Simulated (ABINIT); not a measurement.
# CdSe (Cadmoselite): a self-consistent loop beyond G0W0, cycle by cycle

Wanted: G0W0 and self-consistent gaps of CdSe (Cadmoselite), with the cost of the cycles.

Method: PBE and many-body steps on it, plane waves, in ABINIT 10.8.3.

The database entry behind the starting cell differs from later determinations by our own check (inner coordinate of an old entry), so it need not match the best structure at ambient conditions.

### Step 1. Set-up

It takes space group P6_3mc (No. 186, hexagonal). The conventional cell has a = 4.300 Å, b = 4.300 Å, c = 7.020 Å, α = 90.00°, β = 90.00°, γ = 120.00°. Nearest to Cd lie 4 Se at 2.61 to 2.70 Å. Nearest to Se lie 4 Cd at 2.61 to 2.70 Å. Farther neighbours and most contacts between anions are not listed.

Coordinates:

```cif
data_structure
_symmetry_space_group_name_H-M 'P6_3mc'
_symmetry_Int_Tables_number 186
_cell_length_a 4.3000
_cell_length_b 4.3000
_cell_length_c 7.0200
_cell_angle_alpha 90.000
_cell_angle_beta 90.000
_cell_angle_gamma 120.000
_cell_volume 112.41
loop_
_atom_site_label
_atom_site_type_symbol
_atom_site_symmetry_multiplicity
_atom_site_Wyckoff_symbol
_atom_site_fract_x
_atom_site_fract_y
_atom_site_fract_z
_atom_site_occupancy
Cd1 Cd 2 b 0.33333 0.66667 0.00000 1
Se1 Se 2 b 0.33333 0.66667 0.38500 1
```

The cell and positions come from the Crystallography Open Database and are kept as given unless a step says otherwise.

### Step 2. Empty states on the mesh, 3×3×2 mesh, 128 bands

This step: ABINIT 10.8.3; DFT, PBE, plane waves, norm-conserving pseudopotentials.

The sums over transitions need many empty states on a uniform mesh; this step solves for them.

The input, run.abi:

```
acell 3*1.0 Angstrom
rprim 
  4.300000000016 -0.000000000004 0.000000000000
  -2.150000000005 3.723909236288 0.000000000000
  0.000000000000 0.000000000000 7.020000000000
ntypat 2
znucl 48 34
natom 4
typat 1 1 2 2
xred 
  0.333333333333 0.666666666667 0.000000000000
  0.666666666667 0.333333333333 0.500000000000
  0.333333333333 0.666666666667 0.385000000000
  0.666666666667 0.333333333333 0.885000000000
pp_dirpath "pseudos"
pseudos "Cd.upf, Se.upf"
ecut 48
ngkpt 3 3 2
nshiftk 1
shiftk 0 0 0
kptopt 1
chksymbreak 0
iscf -2
irdden 1
istwfk *1
nband 128
nbdbuf 10
tolwfr 1e-09
nstep 60
prtvol 0
indata_prefix "in"
outdata_prefix "out"
tmpdata_prefix "tmp"
```

Run with:

```console
$ OMP_NUM_THREADS=1 mpirun -n 8 abinit run.abi > log
```

Numbers of over 12 decimals in the logs are rounded to 6 here.

Log:

```text
.Version 10.8.3 of ABINIT. v10.8.2 released Aug 2026.

 Symmetries : space group P6_3 m c (#186); Bravais hP (primitive hexag.)
[... echo of the input left out ...]
== DATASET  1 ==================================================================
-   mpi_nproc: 8, omp_nthreads: 1 (-1 if OMP is not activated)
-    --> not optimal distribution: autoparal keyword recommended in input file <--

--- !DatasetInfo
iteration_state: {dtset: 1, }
dimensions: {natom: 4, nkpt: 6, mband: 128, nsppol: 1, nspinor: 1, nspden: 1, mpw: 12066, }
cutoff_energies: {ecut:  48.0, pawecutdg:  -1.0, }
[...]
1.53180    1.53180    1.55561    1.55561    1.58988    1.58988    1.60080    1.61686
   1.61686    1.62583    1.64011    1.64011    1.67214    1.72607    1.72612    1.73784
 prteigrs : prtvol=0 or 1, do not print more k-points.

== END DATASET(S) ==============================================================
================================================================================

 -outvars: echo values of variables after computation  --------
            nband         128
             nkpt           6
          spgroup         186
 [... the other variables as echoed above ...]

 Calculation completed.
```

Elapsed: 71 s, on 8 MPI ranks of Intel Xeon Platinum 8488C (Sapphire Rapids), shared host; peak memory 0.99 GiB.

Numbers from this step:

```
gap                                                           : 0.7010 eV
k of the valence top                                          : 0, 0, 0
k of the conduction bottom                                    : 0, 0, 0
least direct gap                                              : 0.7010 eV
k points computed                                             : 6
lowest point of the top converged band, above the valence top : 38.40 eV
```

On this mesh the gap is 0.701 eV.

The density comes from a self-consistent run that is not shown.

### Step 3. Screening, 3×3×2 mesh, 118 bands, screening to 106.1 eV

The RPA dielectric matrix is built and inverted for each q.

This step: RPA screening on PBE, plane waves, norm-conserving pseudopotentials.

Changes to run.abi since step 2:

```diff
@@ -22,10 +22,11 @@
 chksymbreak 0
-iscf -2
-irdden 1
 istwfk *1
-nband 128
-nbdbuf 10
-tolwfr 1e-09
-nstep 60
-prtvol 0
+occopt 1
+irdwfk 1
+optdriver 3
+nband 118
+ecuteps 3.9
+inclvkb 2
+awtr 1
+symchi 1
 indata_prefix "in"
```

Log:

```text
.Version 10.8.3 of ABINIT. v10.8.2 released Aug 2026.

 Symmetries : space group P6_3 m c (#186); Bravais hP (primitive hexag.)
[... echo of the input left out ...]
== DATASET  1 ==================================================================
-   mpi_nproc: 8, omp_nthreads: 1 (-1 if OMP is not activated)

--- !DatasetInfo
iteration_state: {dtset: 1, }
dimensions: {natom: 4, nkpt: 6, mband: 118, nsppol: 1, nspinor: 1, nspden: 1, mpw: 12066, }
cutoff_energies: {ecut:  48.0, pawecutdg:  -1.0, }
electrons: {nelect:   8.80000000E+01, charge:   0.00000000E+00, occopt:   1.00000000E+00, tsmear:   1.00000000E-02, }

 SCREENING: Calculation of the susceptibility and dielectric matrices

 Based on a program developped by R.W. Godby, V. Olevano, G. Onida, and L. Reining.
 Incorporated in ABINIT by V. Olevano, G.-M. Rignanese, and M. Torrent.
.Using double precision arithmetic ; gwpc =  8

[... cell and pseudopotentials left out ...]
--------------------------------------------------------------------------------

 ==== K-mesh for the wavefunctions ====
 Number of points in the irreducible wedge :     6
[... list of points left out ...]
 Together with 12 symmetry operations and time-reversal symmetry
 yields    18 points in the full Brillouin Zone.

 ==== Q-mesh for the screening function ====
 Number of points in the irreducible wedge :     6
[... list of points left out ...]
 Together with 12 symmetry operations and time-reversal symmetry
 yields    18 points in the full Brillouin Zone.

 setmesh: FFT mesh size selected  =    30x   30x   54
          total number of points  =        48600

 vcoul_init : cutoff-mode = AUXILIARY_FUNCTION
 q-points for optical limit:   1
     1)      0.000010    0.000020    0.000030

- screening: taking advantage of time-reversal symmetry
- Maximum band index for partially occupied states nbvw = 44
- Remaining bands to be divided among processors   nbcw = 74
- Number of bands treated by each node ~9

 Number of electrons calculated from density =   88.0000; Expected =   88.0000
 average of density, n =  0.116006
 r_s =    1.2720
 omega_plasma =   32.8546 [eV]

 calculating chi0 at frequencies [eV] :
  1    0.000000E+00    0.000000E+00
  2    0.000000E+00    3.285461E+01

--------------------------------------------------------------------------------
  q-point number  1        q = ( 0.000000, 0.000000, 0.000000) [r.l.u.]
--------------------------------------------------------------------------------
[... chi0 elements left out ...]
 For q-point:  0.000010 0.000020 0.000030
  dielectric constant =  45.1936
  dielectric constant without local fields =  47.4909

  Average fulfillment of the sum rule on Im[epsilon] for q-point    1 :     28.45  [%]
[... wings left out ...]
  q-point number  2        q = ( 0.333333, 0.000000, 0.000000) [r.l.u.]
--------------------------------------------------------------------------------
[... chi0 elements left out ...]
  Average fulfillment of the sum rule on Im[epsilon] for q-point    2 :     31.48  [%]

 [... 4 further q-points ...]
```

Run time: 48 s. Hardware: 8 MPI ranks; peak memory 3.4 GiB; 6.4 min of CPU time.

This step gave:

```yaml
eps_infinity_with_local_fields_on_this_mesh_along_the_program_s_q_direction: 45.19
the_same_without_local_fields: 47.49
plasma_frequency: 32.85 eV
plane_waves_in_the_screening_matrix: 287
```

Local fields lower ε∞ by 5 %. On a Γ-centred mesh this coarse the value itself is usually too large, while a short band sum pulls it down.

### Step 4. G0W0

The self-energy is evaluated for the states that the input lists, and the levels follow from it, in one-shot runs by the linearised quasiparticle equation.

This step: G0W0 on PBE, plane waves, norm-conserving pseudopotentials.

Changes to run.abi since step 3:

```diff
@@ -25,8 +25,15 @@
 irdwfk 1
-optdriver 3
+optdriver 4
 nband 118
+gwcalctyp 0
+ecutsigx 48
+symsigma 1
+nkptgw 1
+kptgw 
+  0.0000000000 0.0000000000 0.0000000000
+bdgw 
+  43 46
 ecuteps 3.9
-inclvkb 2
-awtr 1
-symchi 1
+irdscr 1
+ppmodel 1
 indata_prefix "in"
```

Log:

```text
.Version 10.8.3 of ABINIT. v10.8.2 released Aug 2026.

 Symmetries : space group P6_3 m c (#186); Bravais hP (primitive hexag.)
[... echo of the input left out ...]
== DATASET  1 ==================================================================
-   mpi_nproc: 8, omp_nthreads: 1 (-1 if OMP is not activated)

--- !DatasetInfo
iteration_state: {dtset: 1, }
dimensions: {natom: 4, nkpt: 6, mband: 118, nsppol: 1, nspinor: 1, nspden: 1, mpw: 12066, }
cutoff_energies: {ecut:  48.0, pawecutdg:  -1.0, }
electrons: {nelect:   8.80000000E+01, charge:   0.00000000E+00, occopt:   1.00000000E+00, tsmear:   1.00000000E-02, }

 SIGMA: Calculation of the GW corrections

 Based on a program developped by R.W. Godby, V. Olevano, G. Onida, and L. Reining.
 Incorporated in ABINIT by V. Olevano, G.-M. Rignanese, and M. Torrent.
.Using double precision arithmetic ; gwpc =  8

[... cell and pseudopotentials left out ...]
--------------------------------------------------------------------------------

 ==== K-mesh for the wavefunctions ====
 Number of points in the irreducible wedge :     6
[... list of points left out ...]
 Together with 12 symmetry operations and time-reversal symmetry
 yields    18 points in the full Brillouin Zone.

 ==== Q-mesh for screening function ====
 Number of points in the irreducible wedge :     6
[... list of points left out ...]
 Together with 12 symmetry operations and time-reversal symmetry
 yields    18 points in the full Brillouin Zone.

 vcoul_init : cutoff-mode = AUXILIARY_FUNCTION
 q-points for optical limit:   1
     1)      0.000010    0.000020    0.000030
 setmesh: FFT mesh size selected  =    45x   45x   90
          total number of points  =       182250

 Number of electrons calculated from density =   88.0000; Expected =   88.0000
 average of density, n =  0.116006
 r_s =    1.2720
 omega_plasma =   32.8546 [eV]

 === KS Band Gaps ===
  >>>> For spin  1
   Minimum direct gap =   0.7009 [eV], located at k-point      :   0.0000  0.0000  0.0000
   Fundamental gap    =   0.7009 [eV], Top of valence bands at :   0.0000  0.0000  0.0000
                                       Bottom of conduction at :   0.0000  0.0000  0.0000
 SIGMA fundamental parameters:
 PLASMON POLE MODEL  1
 number of plane-waves for SigmaX                12065
 number of plane-waves for SigmaC and W            287
 number of plane-waves for wavefunctions         12065
 number of bands                                   118
 number of independent spin polarizations            1
 number of spinorial components                      1
 number of k-points in IBZ                           6
 number of q-points in IBZ                           6
 number of symmetry operations                      12
 number of k-points in BZ                           18
 number of q-points in BZ                           18
 number of frequencies for dSigma/dE                 9
 frequency step for dSigma/dE [eV]                0.25
 number of omega for Sigma on real axis              0
 max omega for Sigma on real axis  [eV]           0.00
 zcut for avoiding poles [eV]                     0.10

 EPSILON^-1 parameters (SCR file):
 dimension of the eps^-1 matrix on file            287
 dimension of the eps^-1 matrix used               287
 number of plane-waves for wavefunctions         12065
 number of bands                                   118
 number of q-points in IBZ                           6
 number of frequencies                               2
 number of real frequencies                          1
 number of imag frequencies                          1

 matrix elements of self-energy operator (all in [eV])

 Perturbative Calculation

--- !SelfEnergy_ee
iteration_state: {dtset: 1, }
kpoint     : [   0.000,    0.000,    0.000, ]
spin       : 1
KS_gap     :    0.701
QP_gap     :    1.228
Delta_QP_KS:    0.527
data: !SigmaeeData |
     Band     E0 <VxcDFT>   SigX SigC(E0)      Z dSigC/dE  Sig(E)    E-E0       E
       43   4.863 -16.067 -18.597   2.526   0.795  -0.258 -16.070  -0.003   4.860
       44   4.863 -16.067 -18.597   2.526   0.795  -0.258 -16.070  -0.003   4.860
       45   5.564 -11.825  -8.023  -3.161   0.817  -0.224 -11.301   0.525   6.089
       46   6.985 -11.485  -7.233  -3.461   0.818  -0.223 -10.838   0.646   7.632

== END DATASET(S) ==============================================================
================================================================================

 -outvars: echo values of variables after computation  --------
           etotal      0.0000000000E+00
            nband         118
             nkpt           6
          spgroup         186
 [... the other variables as echoed above ...]

 Calculation completed.
```

Run time: 5.5 s. Hardware: 8 MPI ranks; peak memory 2.3 GiB; 42 s of CPU time.

This step gave:

```
G0W0 gap on the points computed              : 1.229 eV
starting gap on the mesh                     : 0.7010 eV
k of the valence top                         : 0, 0, 0
k of the conduction bottom                   : 0, 0, 0
Z at the valence top                         : 0.795
Z at the conduction bottom                   : 0.817
least direct G0W0 gap on the computed points : 1.229 eV
```

The gap on the mesh goes from 0.70 eV to 1.23 eV, a correction of +0.53 eV.

### Step 5. evGW0, cycle 1

This step: evGW0 on PBE, plane waves, norm-conserving pseudopotentials.

Changes to run.abi since step 4:

```diff
@@ -27,10 +27,20 @@
 nband 118
-gwcalctyp 0
+gwcalctyp 10
 ecutsigx 48
 symsigma 1
-nkptgw 1
+nkptgw 6
 kptgw 
   0.0000000000 0.0000000000 0.0000000000
+  0.3333333333 0.0000000000 0.0000000000
+  0.3333333333 0.3333333333 0.0000000000
+  0.0000000000 0.0000000000 0.5000000000
+  0.3333333333 0.0000000000 0.5000000000
+  0.3333333333 0.3333333333 0.5000000000
 bdgw 
-  43 46
+  29 52
+  29 52
+  29 52
+  29 52
+  29 52
+  29 52
 ecuteps 3.9
```

Log:

```text
.Version 10.8.3 of ABINIT. v10.8.2 released Aug 2026.

 Symmetries : space group P6_3 m c (#186); Bravais hP (primitive hexag.)
[... echo of the input left out ...]
== DATASET  1 ==================================================================
-   mpi_nproc: 8, omp_nthreads: 1 (-1 if OMP is not activated)

--- !DatasetInfo
iteration_state: {dtset: 1, }
dimensions: {natom: 4, nkpt: 6, mband: 118, nsppol: 1, nspinor: 1, nspden: 1, mpw: 12066, }
cutoff_energies: {ecut:  48.0, pawecutdg:  -1.0, }
electrons: {nelect:   8.80000000E+01, charge:   0.00000000E+00, occopt:   1.00000000E+00, tsmear:   1.00000000E-02, }

 SIGMA: Calculation of the GW corrections

 Based on a program developped by R.W. Godby, V. Olevano, G. Onida, and L. Reining.
 Incorporated in ABINIT by V. Olevano, G.-M. Rignanese, and M. Torrent.
.Using double precision arithmetic ; gwpc =  8

[... cell and pseudopotentials left out ...]
--------------------------------------------------------------------------------

 ==== K-mesh for the wavefunctions ====
 Number of points in the irreducible wedge :     6
[... list of points left out ...]
 Together with 12 symmetry operations and time-reversal symmetry
 yields    18 points in the full Brillouin Zone.

 ==== Q-mesh for screening function ====
 Number of points in the irreducible wedge :     6
[... list of points left out ...]
 Together with 12 symmetry operations and time-reversal symmetry
 yields    18 points in the full Brillouin Zone.

 vcoul_init : cutoff-mode = AUXILIARY_FUNCTION
 q-points for optical limit:   1
     1)      0.000010    0.000020    0.000030
 setmesh: FFT mesh size selected  =    45x   45x   90
          total number of points  =       182250

 Number of electrons calculated from density =   88.0000; Expected =   88.0000
[...]
KS_gap     :    4.396
QP_gap     :    5.139
Delta_QP_KS:    0.742
data: !SigmaeeData |
     Band     E_DFT   <VxcDFT>   E(N-1)  <Hhartree>   SigX  SigC[E(N-1)]    Z     dSigC/dE  Sig[E(N)]  DeltaE  E(N)_pert E(N)_diago
[...]
--- !SelfEnergy_ee
iteration_state: {dtset: 1, }
kpoint     : [   0.333,    0.333,    0.500, ]
spin       : 1
KS_gap     :    4.856
QP_gap     :    5.653
Delta_QP_KS:    0.797
data: !SigmaeeData |
     Band     E_DFT   <VxcDFT>   E(N-1)  <Hhartree>   SigX  SigC[E(N-1)]    Z     dSigC/dE  Sig[E(N)]  DeltaE  E(N)_pert E(N)_diago
[...]
51    13.645   -11.358    13.645    25.003    -5.836    -4.482     0.800    -0.250   -10.526     0.832    14.477    14.685
       52    13.645   -11.358    13.645    25.003    -5.836    -4.482     0.800    -0.250   -10.526     0.832    14.477    14.685

 New Fermi energy :        2.039840E-01 Ha ,    5.550688E+00 eV

 === QP Band Gaps ===
  >>>> For spin  1
   Minimum direct gap =   1.3113 [eV], located at k-point      :   0.0000  0.0000  0.0000
   Fundamental gap    =   1.3113 [eV], Top of valence bands at :   0.0000  0.0000  0.0000
                                       Bottom of conduction at :   0.0000  0.0000  0.0000

 writing QP data on file : out_QPS

 Convergence of QP corrections
 >>>>> For spin  1 <<<<<
.  kptgw no:  1; Maximum DeltaE = (   0.000   0.000) for band index:  6
.  kptgw no:  2; Maximum DeltaE = (  -0.943  -0.000) for band index:  7
.  kptgw no:  3; Maximum DeltaE = (  -0.235  -0.000) for band index: 18
.  kptgw no:  4; Maximum DeltaE = (  -0.943   0.001) for band index:  7
.  kptgw no:  5; Maximum DeltaE = (  -0.939   0.003) for band index:  7
.  kptgw no:  6; Maximum DeltaE = (  -0.943   0.006) for band index:  7

== END DATASET(S) ==============================================================
================================================================================

 -outvars: echo values of variables after computation  --------
           etotal      0.0000000000E+00
            nband         118
             nkpt           6
          spgroup         186
 [... the other variables as echoed above ...]

 Calculation completed.
```

The job ended after 1.7 min (8 MPI ranks; peak memory 6.8 GiB).

This step gave:

- quasiparticle gap on the mesh: 1.311 eV
- gap of the density functional on the mesh: 0.7010 eV
- k of the valence top: 0, 0, 0
- k of the conduction bottom: 0, 0, 0
- Z at the valence top: 0.795
- Z at the conduction bottom: 0.817
- least direct quasiparticle gap on the computed points: 1.311 eV

Against G0W0 in ABINIT (3×3×2 mesh, 118 bands, screening to 106.1 eV, Godby-Needs plasmon pole), the gap moves by +0.082 eV. This first cycle still uses the starting levels; it takes the full correction, at all points of the mesh, and its linearised value is 1.203 eV, which differs from the one-shot value, so the two runs differ in points or set-up as well.

### Step 6. evGW0, cycle 2

The corrected levels of the last cycle go back in.

Changes to run.abi since step 5:

```diff
@@ -48,2 +48,3 @@
 ppmodel 1
+irdqps 1
 indata_prefix "in"
```

Log:

```text
.Version 10.8.3 of ABINIT. v10.8.2 released Aug 2026.

 Symmetries : space group P6_3 m c (#186); Bravais hP (primitive hexag.)
[... echo of the input left out ...]
== DATASET  1 ==================================================================
-   mpi_nproc: 8, omp_nthreads: 1 (-1 if OMP is not activated)

--- !DatasetInfo
iteration_state: {dtset: 1, }
dimensions: {natom: 4, nkpt: 6, mband: 118, nsppol: 1, nspinor: 1, nspden: 1, mpw: 12066, }
cutoff_energies: {ecut:  48.0, pawecutdg:  -1.0, }
[...]
.  kptgw no:  4; Maximum DeltaE = (   0.067   0.002) for band index: 17
.  kptgw no:  5; Maximum DeltaE = (  -0.049  -0.000) for band index: 24
.  kptgw no:  6; Maximum DeltaE = (  -0.054  -0.000) for band index: 24

== END DATASET(S) ==============================================================
================================================================================

 -outvars: echo values of variables after computation  --------
           etotal      0.0000000000E+00
            nband         118
             nkpt           6
          spgroup         186
 [... the other variables as echoed above ...]

 Calculation completed.
```

Elapsed: 1.8 min, on 8 MPI ranks; peak memory 6.8 GiB; 14 min of CPU time.

This step gave:

```
quasiparticle gap on the mesh                         : 1.286 eV
gap of the density functional on the mesh             : 0.7010 eV
k of the valence top                                  : 0, 0, 0
k of the conduction bottom                            : 0, 0, 0
least direct quasiparticle gap on the computed points : 1.286 eV
```

Against the cycle before, the gap moves by −0.025 eV.

(Part 1 of 3 ends here.)

[Paths, hosts, dates, memory and timing lines, banners, echoed tables and standing remarks are left out of the program output.]

[Logs are printed without paths, hosts, clocks, repeated set-up lines and the standing remarks that a program may print on its own settings, such as how far it seeks lower states.]

[Runs of the session that timed out or met a known fault of the program may be left out.]

[Hosts, paths, dates, database ids (printed as entryN), source tags and the programs' standing remarks are cut or masked in the printed files.]

[G0W0 gaps are taken among the corrected bands and points alone; a level outside them can change the order at an edge.]

[Where the unnamed code stands beside ABINIT at settings called matched, ABINIT's density can come from a denser mesh and the files from another edition; pairs whose starting gaps differed by over 0.03 eV were left out, so agreement reads better than it is.]
